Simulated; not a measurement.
# What other settings do to the phonons of SrC2 (R-3m), part 3 of 3

Aim: a phonon run on SrC2 (R-3m) at the usual settings, then tests of other inputs against it.

DFT r2SCAN, scalar-relativistic, plane waves, PAW.

So far, highest frequency on the path or at a solved wavevector (cm⁻¹): step 3 (response at finite wavevector) 1888.

## Step 7: Test: a typed displacement of 0.0005 Å

The change under test: a typed displacement of 0.0005 Å. A short step drowns in force noise and a long one picks up anharmonic terms. Against the base run the input also has finite displacements, to which this key belongs, in place of linear response, in a 2×2×2 supercell, no typed dielectric and Born tensors and a 10×10×10 k mesh.

Contents of input.yaml:

```yaml
crystal:
  lattice:
    - [2.496562581, 1.4413910782, 2.3079803026]
    - [-2.496562581, 1.4413910782, 2.3079803026]
    - [0.0, -2.8827821563, 2.3079803026]
  atoms:
    - { symbol: Sr, position: [0.0, 0.0, 0.0] }
    - { symbol: C, position: [0.5906981831, 0.5906981831, 0.5906981831] }
    - { symbol: C, position: [0.4093018169, 0.4093018169, 0.4093018169] }
kpoints:
  mp_grid: { grid: [10, 10, 10] }
hamiltonian:
  xc: r2scan
scf:
  occupations: { method: fixed }
output:
  eigenvalues: true
phonons:
  method: fd
  supercell: [2, 2, 2]
  temperatures: { t_max: 1000, t_step: 50 }
  qpath:
    path:
      - [[0.0, 0.0, 0.0], [0.5, 0.5, 0.5], [0.57331247, 0.42668753, 0.5]]
      - [[0.5, -0.42668753, 0.42668753], [0.5, 0.0, 0.0], [0.0, 0.0, 0.0], [0.46334377, -0.46334377, 0.0]]
      - [[0.53665623, 0.0, 0.46334377], [0.5, 0.0, 0.5], [0.0, 0.0, 0.0]]
    npoints: 10
  amplitude: 0.0005
```

Command:

```console
dft run input.yaml --threads 4 --pin off --max-ram 7168MiB --backend cpu --events-out ev --progress --plain --runs-dir out
```

Numbers of over 12 decimals in the logs are rounded to 6 here.

What it wrote:

```text
[...]
Crystal: 24 atoms, lattice volume = 398.655 Å³
Basis set: ecut = 500 eV, 10181 PW (Γ), exchange–correlation on 324×324×324 points (216 copies of the dense FFT grid, shifted against one another)
Bands: 96, of which v1, the nominal top of the filled ones, is band 72 counted from 1 (71 counted from 0)
Symmetry: 96 space group operations
k-points: 19 of 125
[...]
SCF iter   1: F=—  HF=-32467.610046 eV  |F-HF|=—  |Δ(HF+E_count)|=         —  Δρ=2.26e-8  dr2=1.21e-12  dr2_τ=2.60e-13  ethr=1.00e-12  ⟨swp⟩=3.0  Hψ=4495  notcnv=0
[...]
SCF iter   2: F=-32467.610046 eV  HF=-32467.610046 eV  |F-HF|=0.00e0  |Δ(HF+E_count)|=    0.00e0  Δρ=1.18e-8  dr2=3.32e-13  dr2_τ=1.90e-14  ethr=1.00e-12  ⟨swp⟩=5.0  Hψ=6564  notcnv=0
SCF 1 converged in 2 iterations: F = -32467.610046 eV  dr2 = 3.32e-13
[...]
SCF iter   2: F=-32467.610046 eV  HF=-32467.610046 eV  |F-HF|=1.09e-11  |Δ(HF+E_count)|=  1.82e-11  Δρ=6.53e-9  dr2=1.10e-13  dr2_τ=6.64e-15  ethr=1.00e-12  ⟨swp⟩=6.9  Hψ=7695  notcnv=0
SCF 2 converged in 2 iterations: F = -32467.610046 eV  dr2 = 1.10e-13
Crystal: 3 atoms, lattice volume = 49.832 Å³
Basis set: ecut = 500 eV, 1287 PW (Γ), exchange–correlation on 108×108×108 points (64 copies of the dense FFT grid, shifted against one another)
Bands: 13, of which v1, the nominal top of the filled ones, is band 9 counted from 1 (8 counted from 0)
Symmetry: 12 space group operations
k-points: 282 of 1000 (irreducible under 2 space group operations, time reversal used)
[...]
SCF iter   5: F=-4058.451254 eV  HF=-4058.451254 eV  |F-HF|=1.36e-11  |Δ(HF+E_count)|=  3.09e-11  Δρ=2.11e-7  dr2=2.19e-11  dr2_τ=5.59e-12  ethr=1.00e-12  ⟨swp⟩=7.1  Hψ=16929  notcnv=0
SCF 3 converged in 5 iterations: F = -4058.451254 eV  dr2 = 2.19e-11
[...]
Bands: 10, of which v1, the nominal top of the filled ones, is band 9 counted from 1 (8 counted from 0)
k-points: 110 of 1000
[...]
Eigensolver: Dense (110 Hₖ)
SCF iter   1: F=—  HF=-4058.447540 eV  |F-HF|=—  |Δ(HF+E_count)|=         —  Δρ=9.55e-5  dr2=8.10e-7  dr2_τ=3.24e-6  ethr=1.00e-1
[...]
SCF iter   3: F=-4058.447543 eV  HF=-4058.447543 eV  |F-HF|=1.15e-8  |Δ(HF+E_count)|=   5.27e-7  Δρ=5.42e-6  dr2=1.85e-8  dr2_τ=2.76e-9  ethr=1.08e-9
SCF 1 converged in 3 iterations: F = -4058.447543 eV  dr2 = 1.85e-8
[...]
Symmetry: 2 space group operations
k-points: 39 of 125 (time reversal used)
[...]
SCF iter   9: F=-32467.610045 eV  HF=-32467.610045 eV  |F-HF|=1.09e-11  |Δ(HF+E_count)|=  1.46e-11  Δρ=3.37e-9  dr2=6.97e-14  dr2_τ=4.92e-15  ethr=1.00e-12  ⟨swp⟩=5.0  Hψ=13292  notcnv=0
SCF 2 converged in 9 iterations: F = -32467.610045 eV  dr2 = 6.97e-14
[...]
SCF iter   8: F=-32467.610042 eV  HF=-32467.610042 eV  |F-HF|=1.46e-11  |Δ(HF+E_count)|=  1.09e-11  Δρ=6.49e-9  dr2=1.76e-13  dr2_τ=2.63e-14  ethr=1.00e-12  ⟨swp⟩=4.0  Hψ=16675  notcnv=0
SCF 3 converged in 8 iterations: F = -32467.610042 eV  dr2 = 1.76e-13
[...]
SCF iter   4: F=-32467.610042 eV  HF=-32467.610042 eV  |F-HF|=7.28e-12  |Δ(HF+E_count)|=  1.46e-11  Δρ=1.82e-9  dr2=7.65e-15  dr2_τ=1.11e-15  ethr=1.00e-12  ⟨swp⟩=5.0  Hψ=12995  notcnv=0
SCF 4 converged in 4 iterations: F = -32467.610042 eV  dr2 = 7.65e-15
[...]
SCF converged after 2 iterations
Free energy (F): -32467.610046 eV
[...]
Internal energy: -32467.610046 eV  (E = F + TS)
E sigma→0 (E₀):  -32467.610046 eV
Fermi energy:    6.436543 eV
[...]
--- Forces (eV/Å), atoms counted from 1 ---
  atom   1  Sr     0.00000000     0.00000000    -0.00000000
  atom   2  C     -0.00000000     0.00000000     0.00096052
  atom   3  C      0.00000000    -0.00000000    -0.00096052
  atom   4  Sr    -0.00000000     0.00000000    -0.00000000
  atom   5  C     -0.00000000     0.00000000     0.00096052
  atom   6  C      0.00000000    -0.00000000    -0.00096052
  atom   7  Sr     0.00000000    -0.00000000    -0.00000000
  atom   8  C     -0.00000000     0.00000000     0.00096052
  atom   9  C      0.00000000    -0.00000000    -0.00096052
  atom  10  Sr     0.00000000     0.00000000    -0.00000000
  atom  11  C     -0.00000000     0.00000000     0.00096052
  atom  12  C      0.00000000    -0.00000000    -0.00096052
  atom  13  Sr     0.00000000    -0.00000000     0.00000000
  atom  14  C      0.00000000     0.00000000     0.00096052
  atom  15  C     -0.00000000    -0.00000000    -0.00096052
  atom  16  Sr     0.00000000     0.00000000     0.00000000
  atom  17  C      0.00000000     0.00000000     0.00096052
  atom  18  C      0.00000000    -0.00000000    -0.00096052
  atom  19  Sr     0.00000000     0.00000000     0.00000000
  atom  20  C     -0.00000000     0.00000000     0.00096052
  atom  21  C     -0.00000000    -0.00000000    -0.00096052
  atom  22  Sr     0.00000000    -0.00000000     0.00000000
  atom  23  C      0.00000000     0.00000000     0.00096052
  atom  24  C      0.00000000    -0.00000000    -0.00096052
  max |Σ_I F_I| component: 4.39e-17 eV/Å
--- Band table (eV; the first three rows and the last of 19) ---
  k-point 0: bands = [... 68 lower, 5.6894, 5.6894, 5.6894, 6.3580, 8.5827, 8.5827, 9.2581, 9.2581, ... 20 higher]
  k-point 1: bands = [... 68 lower, 5.6403, 5.6656, 5.8014, 6.3153, 8.6800, 8.9837, 9.4475, 9.4475, ... 20 higher]
  k-point 2: bands = [... 68 lower, 5.5604, 5.6050, 6.0036, 6.1908, 8.9675, 9.4325, 9.9199, 9.9199, ... 20 higher]
  k-point 18: bands = [... 68 lower, 6.1085, 6.1893, 6.1893, 6.2955, 10.4234, 10.7551, 10.7551, 10.7865, ... 20 higher]
[...]
ASR residual: 1.019e-3 → 0.000e0 eV/Å²; symmetrization residual: 2.272e-4 eV/Å²
  largest component of a force at the reference: 9.6e-4 eV/Å
  ASR residual per site (eV/Å²): 5.23e-4 1.02e-3 1.02e-3
  Γ frequencies (cm⁻¹): 0.00 0.00 0.00 148.13 148.13 210.66 332.76 332.76 1877.68
[...]
ε∞ (high-frequency dielectric tensor):
        3.916722    -0.000000    -0.000000
        0.000000     3.916722     0.000000
       -0.000000     0.000000     4.880855
[...]
Born effective charges Z* (e; rows j = field, columns β = displacement):
    site 0:
         2.53375    0.00000    0.00000
         0.00000    2.53375   -0.00000
         0.00000   -0.00000    2.51075
    site 1:
        -1.26688    0.00000    0.00000
         0.00000   -1.26688    0.00000
        -0.00000    0.00000   -1.25538
    site 2:
        -1.26688    0.00000    0.00000
         0.00000   -1.26688    0.00000
         0.00000    0.00000   -1.25538
  Z* charge neutrality: 4.677e-4 e pre-enforcement
[...]
optical modes at Γ without the LO–TO term, one row a degenerate level:
      ω (cm⁻¹)  modes    IR ((D/Å)²/amu)
        148.13      2            15.7122
        210.66      1             7.7141
        332.76      2             0.0000
       1877.68      1             0.0000
  optical modes at Γ + LO–TO along q̂ = [1.0000, 0.0000, 0.0000]:
      ω (cm⁻¹)  modes    IR ((D/Å)²/amu)
        148.13      1             7.8561
        210.66      1             7.7141
        328.32      1             7.8561
        332.76      2             0.0000
       1877.68      1             0.0000
  optical modes at Γ + LO–TO along q̂ = [0.0000, 1.0000, 0.0000]:
      ω (cm⁻¹)  modes    IR ((D/Å)²/amu)
        148.13      1             7.8561
        210.66      1             7.7141
        328.32      1             7.8561
        332.76      2             0.0000
       1877.68      1             0.0000
  optical modes at Γ + LO–TO along q̂ = [0.0000, 0.0000, 1.0000]:
      ω (cm⁻¹)  modes    IR ((D/Å)²/amu)
        148.13      2            15.7122
        332.76      2             0.0000
        334.70      1             7.7141
       1877.68      1             0.0000
[...]
```

Run time: 5.3 min. Hardware: 4 threads of Arm Neoverse V1, shared host; peak memory 4 GiB; 21 min of CPU time.

This step gave:

```
sum-rule residual before enforcement : 0.001019 eV/Å²
miss of the charge sum rule          : 4.68e-4 e
lowest frequency on the path         : -9.978 cm⁻¹
lowest optical zone-centre mode      : 148.1 cm⁻¹
```

Without the LO-TO term. Patterns of degenerate modes are one choice out of their space. Modes at Γ, with each element's share of the kinetic energy:

| mode | frequency (cm⁻¹) | symmetry | Sr % | C % |
| --- | --- | --- | --- | --- |
| 1 | 0.0 | acoustic | 78 | 22 |
| 2 | 0.0 | acoustic | 78 | 22 |
| 3 | 0.0 | acoustic | 78 | 22 |
| 4 | 148.1 | Eu | 22 | 78 |
| 5 | 148.1 | Eu | 22 | 78 |
| 6 | 210.7 | A2u | 22 | 78 |
| 7 | 332.8 | Eg | 0 | 100 |
| 8 | 332.8 | Eg | 0 | 100 |
| 9 | 1877.7 | A1g | 0 | 100 |

With finite displacements and a typed displacement of 0.0005 Å in place of linear response, the modes at Γ move by less than 0.1 cm⁻¹.

## Step 8: Summary of results

| Property | Result |
| --- | --- |
| highest optical mode at the zone centre (no LO-TO term), base | 1878 cm⁻¹ |
| lowest optical zone-centre mode, base | 148 cm⁻¹ |
| highest optical mode at the zone centre (no LO-TO term), a typed displacement of 0.03 Å | 1877 cm⁻¹ |
| lowest optical zone-centre mode, a typed displacement of 0.03 Å | 148 cm⁻¹ |
| highest optical mode at the zone centre (no LO-TO term), a typed displacement of 0.01 Å | 1878 cm⁻¹ |
| lowest optical zone-centre mode, a typed displacement of 0.01 Å | 148 cm⁻¹ |
| highest optical mode at the zone centre (no LO-TO term), a typed displacement of 0.0005 Å | 1878 cm⁻¹ |
| lowest optical zone-centre mode, a typed displacement of 0.0005 Å | 148 cm⁻¹ |

In words: Of the tests that ran, the largest move (3.7 cm⁻¹) comes with a typed displacement of 0.03 Å. With Raman on, field off the run was refused at the start: Raman tensors without the field response. With finite displacements and a typed displacement of 0.03 Å in place of linear response, the modes at Γ move by up to 3.7 cm⁻¹. With finite displacements and a typed displacement of 0.01 Å in place of linear response, the modes at Γ move by up to 0.4 cm⁻¹. With finite displacements and a typed displacement of 0.0005 Å in place of linear response, the modes at Γ move by less than 0.1 cm⁻¹. The program warns that the interpolation holds no quadrupole term, so branches close to Γ can be off in this crystal. These are harmonic frequencies at zero temperature: anharmonic shifts, linewidths and thermal expansion are left out.

[Logs are printed without paths, hosts, clocks, repeated set-up lines and the standing remarks that a program may print on its own settings, such as how far it seeks lower states.]

[Hosts, paths, dates, database ids (printed as entryN), source tags and the programs' standing remarks are cut or masked in the printed files.]
